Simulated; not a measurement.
**Si3N4 (P6_3/m): the host for defect calculations**

Aim: the runs on the perfect crystal Si3N4 (P6_3/m) that a defect calculation needs first.

Method: plane-wave PAW DFT, PBEsol; single point of the host's primitive cell on a dense mesh; PAW set soft_1, in the first sound run; inputs show where later runs differ.

**1. Starting point**

Symmetry: P6_3/m, No. 176, hexagonal system. Conventional cell: a = 7.510 Å, b = 7.510 Å, c = 2.867 Å, α = 90.00°, β = 90.00°, γ = 120.00°. Nearest to Si lie 4 N at 1.71 Å. N has 3 Si at 1.71 Å nearest. N has 3 Si at 1.71 Å nearest. Farther neighbours and most contacts between anions are not listed.

Coordinates:

```
Si N
1.0
     7.51009    0.00000    0.00000
    -3.75505    6.50393    0.00000
     0.00000    0.00000    2.86660
Si N
6 8
Direct
  0.23245 0.82606 0.75000
  0.40639 0.23245 0.25000
  0.82606 0.59361 0.25000
  0.17394 0.40639 0.75000
  0.59361 0.76755 0.75000
  0.76755 0.17394 0.25000
  0.33333 0.66667 0.75000
  0.66667 0.33333 0.25000
  0.97038 0.66999 0.75000
  0.30039 0.97038 0.25000
  0.66999 0.69961 0.25000
  0.33001 0.30039 0.75000
  0.02962 0.33001 0.25000
  0.69961 0.02962 0.75000
```

**2. Primitive cell on a dense mesh**

A dense mesh gives the host's converged energy, against which the supercell's sampling is tested.

Input file dense/input.yaml:

```yaml
crystal:
  lattice:
    - [7.510090396, 0.0, 0.0]
    - [-3.755045198, 6.5039290676, 0.0]
    - [0.0, 0.0, 2.8666019392]
  atoms:
    - { symbol: Si, position: [0.2324454814, 0.8260559098, 0.75] }
    - { symbol: Si, position: [0.4063895716, 0.2324454814, 0.25] }
    - { symbol: Si, position: [0.8260559098, 0.5936104284, 0.25] }
    - { symbol: Si, position: [0.1739440902, 0.4063895716, 0.75] }
    - { symbol: Si, position: [0.5936104284, 0.7675545186, 0.75] }
    - { symbol: Si, position: [0.7675545186, 0.1739440902, 0.25] }
    - { symbol: "N", position: [0.3333333333, 0.6666666667, 0.75] }
    - { symbol: "N", position: [0.6666666667, 0.3333333333, 0.25] }
    - { symbol: "N", position: [0.9703841152, 0.6699911715, 0.75] }
    - { symbol: "N", position: [0.3003929436, 0.9703841152, 0.25] }
    - { symbol: "N", position: [0.6699911715, 0.6996070564, 0.25] }
    - { symbol: "N", position: [0.3300088285, 0.3003929436, 0.75] }
    - { symbol: "N", position: [0.0296158848, 0.3300088285, 0.25] }
    - { symbol: "N", position: [0.6996070564, 0.0296158848, 0.75] }
basis:
  ecutwfc: 420
  xc_grid: 2
hamiltonian:
  xc: pbesol
  pseudopotentials: { kind: paw, paw: { folder: soft_1 }, xc_functional: pbe }
kpoints:
  mp_grid: { grid: [5, 5, 10] }
scf:
  occupations: { method: fermi_dirac, width: 0.01 }
  max_iter: 80
```

Started as:

```console
> dft run input.yaml --threads 4 --pin off --max-ram 15073MiB --backend cpu --events-out ev --progress --plain --runs-dir out
```

Numbers of over 12 decimals in the logs are rounded to 6 here.

Log:

```text
Engine: dft, aarch64-unknown-linux-gnu
Pseudopotentials: kind: paw
Pseudopotential: Si, paw, valence charge 4, recommended cutoff 420 eV (normal), soft_1/Si.paw
Pseudopotential: N, paw, valence charge 5, recommended cutoff 420 eV (normal), soft_1/N.paw
Functional definition: PBEsol
  exchange = pbesol_x
  correlation = pbesol_c
Crystal: 14 atoms, lattice volume = 140.019 Å³
Basis set: ecut = 420 eV, 2745 PW (Γ), exchange–correlation on 108×108×40 points (8 copies of the dense FFT grid, shifted against one another)
Bands: 46, of which v1, the nominal top of the filled ones, is band 32 counted from 1 (31 counted from 0)
Symmetry: 12 space group operations
Space group: P63/m (ITA 176), of the structure as read, at distance tolerance 5.2e-5 Å
k-points: 30 of 250
Non-local potential: Si, projectors of the file, l = 0: 2, l = 1: 2, l = 2: 1
Non-local potential: N, projectors of the file, l = 0: 2, l = 1: 2, l = 2: 1
PAW form: soft (Blöchl's): semilocal exchange-correlation on the pseudo side does not see the compensation charge
PAW frozen core: Si, regenerated for the run's functional, and the local potential with it (the file was generated under x = pbe(κ = 0.804, μ = 0.219515), c = pbe(β = 0.066725))
PAW frozen core: N, regenerated for the run's functional, and the local potential with it (the file was generated under x = pbe(κ = 0.804, μ = 0.219515), c = pbe(β = 0.066725))
PAW one-centre angular grid: Si, 110 points (default); XC on 64 Gauss nodes
PAW one-centre angular grid: N, 110 points (default); XC on 64 Gauss nodes
Initial density: superposition of atomic densities (chi_scale 0.1, normalization cell, long waves kept (reshape's long-wave potential 0.02 eV rms))
Initial wavefunctions: pseudopotential atomic-orbital guess
Functional: x = pbesol(κ = 0.804, μ = 0.123457), c = pbesol(β = 0.046)
SCF iter   1: F=—  HF=-6785.064837 eV  |F-HF|=—  |Δ(HF+E_count)|=         —  Δρ=1.57e-1  dr2=3.54e1  ethr=3.10e-3  ⟨swp⟩=6.9  Hψ=6671  notcnv=0  defer=39
preconditioner: auto → Resta (q_TF=auto, 2.395 Å⁻¹)  ε∞=3.5  [insulator: Δε(μ)=6.353 eV  Ē_g=15.828 eV  σ=0.010 eV  W_gap=1.00  n_scr=20 (ndim 8)  ℏωp=25.1 eV  f_vac=0.007  D(μ)=0.00/eV (n_scr^D=0)  ε∞_Penn≈3.5]
SCF iter   2: F=—  HF=-6774.074754 eV  |F-HF|=—  |Δ(HF+E_count)|=    1.10e1  Δρ=5.02e-2  dr2=2.11e0  ethr=3.10e-3  ⟨swp⟩=3.7  Hψ=3664  notcnv=0  defer=249
SCF iter   3: F=—  HF=-6773.644397 eV  |F-HF|=—  |Δ(HF+E_count)|=   4.30e-1  Δρ=2.43e-2  dr2=4.55e-1  ethr=3.10e-3  ⟨swp⟩=1.6  Hψ=1267  notcnv=0  defer=249
SCF iter   4: F=—  HF=-6773.570026 eV  |F-HF|=—  |Δ(HF+E_count)|=   7.44e-2  Δρ=2.17e-3  dr2=7.60e-3  ethr=7.11e-4  ⟨swp⟩=2.9  Hψ=2067  notcnv=0  defer=249
SCF iter   5: F=—  HF=-6773.574331 eV  |F-HF|=—  |Δ(HF+E_count)|=   4.31e-3  Δρ=1.18e-3  dr2=2.08e-3  ethr=1.19e-5  ⟨swp⟩=3.1  Hψ=2386  notcnv=0  defer=99
automatic band count: iteration 5 solves 41 bands in place of 46: the levels show a gap, and the empty bands left out lie too high to hold charge; the band table lists the bands solved (type scf.n_extra_bands for more)
SCF iter   6: F=—  HF=-6773.574598 eV  |F-HF|=—  |Δ(HF+E_count)|=   2.67e-4  Δρ=4.32e-4  dr2=2.76e-4  ethr=3.24e-6  ⟨swp⟩=2.7  Hψ=2271  notcnv=0  defer=99
SCF iter   7: F=—  HF=-6773.574705 eV  |F-HF|=—  |Δ(HF+E_count)|=   1.07e-4  Δρ=9.68e-5  dr2=2.22e-5  ethr=4.30e-7  ⟨swp⟩=2.1  Hψ=2024  notcnv=0  defer=99
SCF iter   8: F=—  HF=-6773.574717 eV  |F-HF|=—  |Δ(HF+E_count)|=   1.21e-5  Δρ=2.09e-5  dr2=7.92e-7  ethr=3.47e-8  ⟨swp⟩=2.0  Hψ=2227  notcnv=0  defer=70
automatic band count: iteration 8 solves 40 bands in place of 41: the levels show a gap, and the empty bands left out lie too high to hold charge; the band table lists the bands solved (type scf.n_extra_bands for more)
SCF iter   9: F=-6773.574719 eV  HF=-6773.574719 eV  |F-HF|=9.98e-9  |Δ(HF+E_count)|=   1.70e-6  Δρ=3.44e-6  dr2=1.97e-8  ethr=2.19e-10  ⟨swp⟩=3.2  Hψ=3062  notcnv=0
SCF 1 converged in 9 iterations: F = -6773.574719 eV  dr2 = 1.97e-8
  greatest PAW one-centre occupation: 0.796 electrons in one spin orbital (limit 2), on the N atom at site 7 (counted from 0), in its partial waves of l = 0
SCF converged after 9 iterations
Free energy (F): -6773.574719 eV
Harris-Foulkes:  -6773.574719 eV  (|F-HF|=9.98e-9)
Internal energy: -6773.574719 eV  (E = F + TS)
E sigma→0 (E₀):  -6773.574719 eV
Fermi energy:    10.856887 eV
--- Per-component energies (eV) ---
  E_band       = 80.404426
  E_kinetic    = 1345.406286
  E_local      = -1996.667173  (includes V_loc(G=0)·N_el)
  E_nonlocal   = 412.083778
  E_hartree    = 704.965292
  E_xc         = -824.762659
  E_vxc        = -910.406361  (∫ρ·V_xc dr)
  E_paw        = -3979.473286  (= ΣΔE_a)
  E_vpaw       = -179.946971  (= ΣTr[D̂ρ^β])
  E_aug_tail   = 0.007422  (compensation charges beyond the density's cutoff)
  E_ewald      = -2435.548534
  E_core_change = 0.414155  (= ΣΔE_core)
  E_smearing   = -0.000000  (= −TS)
  E_closure    = 0.000000  (closes the sum)
  Σ components = -6773.574719   (vs F -6773.574719, Δ=0.00e0)
```

It took 2.5 s on 4 threads of Arm Neoverse V2, shared host; peak memory 0.52 GiB; 9.5 s of CPU time.

In the SCF lines HF is the Harris–Foulkes energy and dr2 the Hartree energy of the density residual, in eV; the loop may stop once dr2 is under the threshold and the program's other checks hold. Hψ counts applications of the Hamiltonian.

**3. Self-consistent run**

This step: plane-wave PAW DFT, PBEsol; single point of the defect-free supercell, a test of its k-points; PAW set soft_1.

System of this step: Si3N4 (P6_3/m). The cell holds 126 atoms: 54 Si and 72 N. Its edges and angles: a = 13.008 Å, b = 13.008 Å, c = 8.600 Å, α = 90.0°, β = 90.0°, γ = 120.0°.

Input file pristine.sampling/input.yaml:

```yaml
crystal:
  lattice:
    - [11.265135594, 6.5039290676, 0.0]
    - [-11.265135594, 6.5039290676, 0.0]
    - [0.0, 0.0, 8.5998058177]
  atoms:
    - { symbol: Si, position: [0.0195004637, 0.8065554461, 0.25] }
    - { symbol: Si, position: [0.3528337971, 0.4732221127, 0.25] }
    - { symbol: Si, position: [0.6861671304, 0.1398887794, 0.25] }
    - { symbol: Si, position: [0.2129450177, 0.0195004637, 0.0833333333] }
    - { symbol: Si, position: [0.546278351, 0.6861671304, 0.0833333333] }
    - { symbol: Si, position: [0.8796116843, 0.3528337971, 0.0833333333] }
    - { symbol: Si, position: [0.1398887794, 0.453721649, 0.0833333333] }
    - { symbol: Si, position: [0.4732221127, 0.1203883157, 0.0833333333] }
    - { symbol: Si, position: [0.8065554461, 0.7870549823, 0.0833333333] }
    - { symbol: Si, position: [0.1934445539, 0.2129450177, 0.25] }
    - { symbol: Si, position: [0.5267778873, 0.8796116843, 0.25] }
    - { symbol: Si, position: [0.8601112206, 0.546278351, 0.25] }
    - { symbol: Si, position: [0.1203883157, 0.6471662029, 0.25] }
    - { symbol: Si, position: [0.453721649, 0.3138328696, 0.25] }
    - { symbol: Si, position: [0.7870549823, 0.9804995363, 0.25] }
    - { symbol: Si, position: [0.3138328696, 0.8601112206, 0.0833333333] }
    - { symbol: Si, position: [0.6471662029, 0.5267778873, 0.0833333333] }
    - { symbol: Si, position: [0.9804995363, 0.1934445539, 0.0833333333] }
    - { symbol: "N", position: [0.0, 0.6666666667, 0.25] }
    - { symbol: "N", position: [0.3333333333, 0.3333333334, 0.25] }
    - { symbol: "N", position: [0.6666666667, 0.0, 0.25] }
    - { symbol: "N", position: [0.0, 0.3333333333, 0.0833333333] }
    - { symbol: "N", position: [0.3333333333, 0.0, 0.0833333333] }
    - { symbol: "N", position: [0.6666666667, 0.6666666666, 0.0833333333] }
    - { symbol: "N", position: [0.2134584289, 0.4565327427, 0.25] }
    - { symbol: "N", position: [0.5467917623, 0.1231994093, 0.25] }
    - { symbol: "N", position: [0.8801250956, 0.789866076, 0.25] }
    - { symbol: "N", position: [0.0902590196, 0.8801250956, 0.0833333333] }
    - { symbol: "N", position: [0.4235923529, 0.5467917623, 0.0833333333] }
    - { symbol: "N", position: [0.7569256863, 0.2134584289, 0.0833333333] }
    - { symbol: "N", position: [0.1231994093, 0.5764076471, 0.0833333333] }
    - { symbol: "N", position: [0.4565327427, 0.2430743137, 0.0833333333] }
    - { symbol: "N", position: [0.789866076, 0.9097409804, 0.0833333333] }
    - { symbol: "N", position: [0.210133924, 0.0902590196, 0.25] }
    - { symbol: "N", position: [0.5434672573, 0.7569256863, 0.25] }
    - { symbol: "N", position: [0.8768005907, 0.4235923529, 0.25] }
    - { symbol: "N", position: [0.1198749044, 0.210133924, 0.0833333333] }
    - { symbol: "N", position: [0.4532082377, 0.8768005907, 0.0833333333] }
    - { symbol: "N", position: [0.7865415711, 0.5434672573, 0.0833333333] }
    - { symbol: "N", position: [0.2430743137, 0.7865415711, 0.25] }
    - { symbol: "N", position: [0.5764076471, 0.4532082377, 0.25] }
    - { symbol: "N", position: [0.9097409804, 0.1198749044, 0.25] }
    - { symbol: Si, position: [0.0195004637, 0.8065554461, 0.5833333333] }
    - { symbol: Si, position: [0.3528337971, 0.4732221127, 0.5833333333] }
    - { symbol: Si, position: [0.6861671304, 0.1398887794, 0.5833333333] }
    - { symbol: Si, position: [0.2129450177, 0.0195004637, 0.4166666667] }
    - { symbol: Si, position: [0.546278351, 0.6861671304, 0.4166666667] }
    - { symbol: Si, position: [0.8796116843, 0.3528337971, 0.4166666667] }
    - { symbol: Si, position: [0.1398887794, 0.453721649, 0.4166666667] }
    - { symbol: Si, position: [0.4732221127, 0.1203883157, 0.4166666667] }
    - { symbol: Si, position: [0.8065554461, 0.7870549823, 0.4166666667] }
    - { symbol: Si, position: [0.1934445539, 0.2129450177, 0.5833333333] }
    - { symbol: Si, position: [0.5267778873, 0.8796116843, 0.5833333333] }
    - { symbol: Si, position: [0.8601112206, 0.546278351, 0.5833333333] }
    - { symbol: Si, position: [0.1203883157, 0.6471662029, 0.5833333333] }
    - { symbol: Si, position: [0.453721649, 0.3138328696, 0.5833333333] }
    - { symbol: Si, position: [0.7870549823, 0.9804995363, 0.5833333333] }
    - { symbol: Si, position: [0.3138328696, 0.8601112206, 0.4166666667] }
    - { symbol: Si, position: [0.6471662029, 0.5267778873, 0.4166666667] }
    - { symbol: Si, position: [0.9804995363, 0.1934445539, 0.4166666667] }
    - { symbol: "N", position: [0.0, 0.6666666667, 0.5833333333] }
    - { symbol: "N", position: [0.3333333333, 0.3333333334, 0.5833333333] }
    - { symbol: "N", position: [0.6666666667, 0.0, 0.5833333333] }
    - { symbol: "N", position: [0.0, 0.3333333333, 0.4166666667] }
    - { symbol: "N", position: [0.3333333333, 0.0, 0.4166666667] }
    - { symbol: "N", position: [0.6666666667, 0.6666666666, 0.4166666667] }
    - { symbol: "N", position: [0.2134584289, 0.4565327427, 0.5833333333] }
    - { symbol: "N", position: [0.5467917623, 0.1231994093, 0.5833333333] }
    - { symbol: "N", position: [0.8801250956, 0.789866076, 0.5833333333] }
    - { symbol: "N", position: [0.0902590196, 0.8801250956, 0.4166666667] }
    - { symbol: "N", position: [0.4235923529, 0.5467917623, 0.4166666667] }
    - { symbol: "N", position: [0.7569256863, 0.2134584289, 0.4166666667] }
    - { symbol: "N", position: [0.1231994093, 0.5764076471, 0.4166666667] }
    - { symbol: "N", position: [0.4565327427, 0.2430743137, 0.4166666667] }
    - { symbol: "N", position: [0.789866076, 0.9097409804, 0.4166666667] }
    - { symbol: "N", position: [0.210133924, 0.0902590196, 0.5833333333] }
    - { symbol: "N", position: [0.5434672573, 0.7569256863, 0.5833333333] }
    - { symbol: "N", position: [0.8768005907, 0.4235923529, 0.5833333333] }
    - { symbol: "N", position: [0.1198749044, 0.210133924, 0.4166666667] }
    - { symbol: "N", position: [0.4532082377, 0.8768005907, 0.4166666667] }
    - { symbol: "N", position: [0.7865415711, 0.5434672573, 0.4166666667] }
    - { symbol: "N", position: [0.2430743137, 0.7865415711, 0.5833333333] }
    - { symbol: "N", position: [0.5764076471, 0.4532082377, 0.5833333333] }
    - { symbol: "N", position: [0.9097409804, 0.1198749044, 0.5833333333] }
    - { symbol: Si, position: [0.0195004637, 0.8065554461, 0.9166666667] }
    - { symbol: Si, position: [0.3528337971, 0.4732221127, 0.9166666667] }
    - { symbol: Si, position: [0.6861671304, 0.1398887794, 0.9166666667] }
    - { symbol: Si, position: [0.2129450177, 0.0195004637, 0.75] }
    - { symbol: Si, position: [0.546278351, 0.6861671304, 0.75] }
    - { symbol: Si, position: [0.8796116843, 0.3528337971, 0.75] }
    - { symbol: Si, position: [0.1398887794, 0.453721649, 0.75] }
    - { symbol: Si, position: [0.4732221127, 0.1203883157, 0.75] }
    - { symbol: Si, position: [0.8065554461, 0.7870549823, 0.75] }
    - { symbol: Si, position: [0.1934445539, 0.2129450177, 0.9166666667] }
    - { symbol: Si, position: [0.5267778873, 0.8796116843, 0.9166666667] }
    - { symbol: Si, position: [0.8601112206, 0.546278351, 0.9166666667] }
    - { symbol: Si, position: [0.1203883157, 0.6471662029, 0.9166666667] }
    - { symbol: Si, position: [0.453721649, 0.3138328696, 0.9166666667] }
    - { symbol: Si, position: [0.7870549823, 0.9804995363, 0.9166666667] }
    - { symbol: Si, position: [0.3138328696, 0.8601112206, 0.75] }
    - { symbol: Si, position: [0.6471662029, 0.5267778873, 0.75] }
    - { symbol: Si, position: [0.9804995363, 0.1934445539, 0.75] }
    - { symbol: "N", position: [0.0, 0.6666666667, 0.9166666667] }
    - { symbol: "N", position: [0.3333333333, 0.3333333334, 0.9166666667] }
    - { symbol: "N", position: [0.6666666667, 0.0, 0.9166666667] }
    - { symbol: "N", position: [0.0, 0.3333333333, 0.75] }
    - { symbol: "N", position: [0.3333333333, 0.0, 0.75] }
    - { symbol: "N", position: [0.6666666667, 0.6666666666, 0.75] }
    - { symbol: "N", position: [0.2134584289, 0.4565327427, 0.9166666667] }
    - { symbol: "N", position: [0.5467917623, 0.1231994093, 0.9166666667] }
    - { symbol: "N", position: [0.8801250956, 0.789866076, 0.9166666667] }
    - { symbol: "N", position: [0.0902590196, 0.8801250956, 0.75] }
    - { symbol: "N", position: [0.4235923529, 0.5467917623, 0.75] }
    - { symbol: "N", position: [0.7569256863, 0.2134584289, 0.75] }
    - { symbol: "N", position: [0.1231994093, 0.5764076471, 0.75] }
    - { symbol: "N", position: [0.4565327427, 0.2430743137, 0.75] }
    - { symbol: "N", position: [0.789866076, 0.9097409804, 0.75] }
    - { symbol: "N", position: [0.210133924, 0.0902590196, 0.9166666667] }
    - { symbol: "N", position: [0.5434672573, 0.7569256863, 0.9166666667] }
    - { symbol: "N", position: [0.8768005907, 0.4235923529, 0.9166666667] }
    - { symbol: "N", position: [0.1198749044, 0.210133924, 0.75] }
    - { symbol: "N", position: [0.4532082377, 0.8768005907, 0.75] }
    - { symbol: "N", position: [0.7865415711, 0.5434672573, 0.75] }
    - { symbol: "N", position: [0.2430743137, 0.7865415711, 0.9166666667] }
    - { symbol: "N", position: [0.5764076471, 0.4532082377, 0.9166666667] }
    - { symbol: "N", position: [0.9097409804, 0.1198749044, 0.9166666667] }
basis:
  ecutwfc: 420
  xc_grid: 2
hamiltonian:
  xc: pbesol
  pseudopotentials: { kind: paw, paw: { folder: soft_1 }, xc_functional: pbe }
kpoints:
  mp_grid: { grid: [1, 1, 1], shift: [0.25, 0.25, 0.25] }
scf:
  occupations: { method: fermi_dirac, width: 0.01 }
  max_iter: 80
```

Log:

```text
[...]
Crystal: 126 atoms, lattice volume = 1260.175 Å³
Basis set: ecut = 420 eV, 24581 PW (Γ), exchange–correlation on 180×180×120 points (8 copies of the dense FFT grid, shifted against one another)
Bands: 414, of which v1, the nominal top of the filled ones, is band 288 counted from 1 (287 counted from 0)
Symmetry: 18 space group operations
k-points: 1
[...]
SCF iter   1: F=—  HF=-61065.588084 eV  |F-HF|=—  |Δ(HF+E_count)|=         —  Δρ=1.57e-1  dr2=3.19e2  ethr=3.10e-3  ⟨swp⟩=7.0  Hψ=2051  notcnv=0  defer=7
[...]
SCF iter   9: F=-60962.191493 eV  HF=-60962.191493 eV  |F-HF|=4.77e-9  |Δ(HF+E_count)|=   1.18e-5  Δρ=3.63e-6  dr2=1.50e-7  ethr=1.74e-10  ⟨swp⟩=4.0  Hψ=948  notcnv=0
SCF 1 converged in 9 iterations: F = -60962.191493 eV  dr2 = 1.50e-7
[...]
SCF converged after 9 iterations
Free energy (F): -60962.191493 eV
[...]
Internal energy: -60962.191493 eV  (E = F + TS)
E sigma→0 (E₀):  -60962.191493 eV
Fermi energy:    10.909116 eV
[...]
```

It took 9.9 s on 4 threads; peak memory 2.7 GiB.

Numbers from this step:

| Item | Value |
| --- | --- |
| energy over dense mesh | -1.51e-4 eV/atom |

(Part 1 of 3 ends here.)

[Logs are printed without paths, hosts, clocks, repeated set-up lines and the standing remarks that a program may print on its own settings, such as how far it seeks lower states.]

[Hosts, paths, dates, database ids (printed as entryN), source tags and the programs' standing remarks are cut or masked in the printed files.]

[Runs of the host that timed out are not shown.]

[For some hosts the program warned that the k-mesh of the response run may be too coarse for force constants and the static dielectric constant; such warnings are not always shown.]
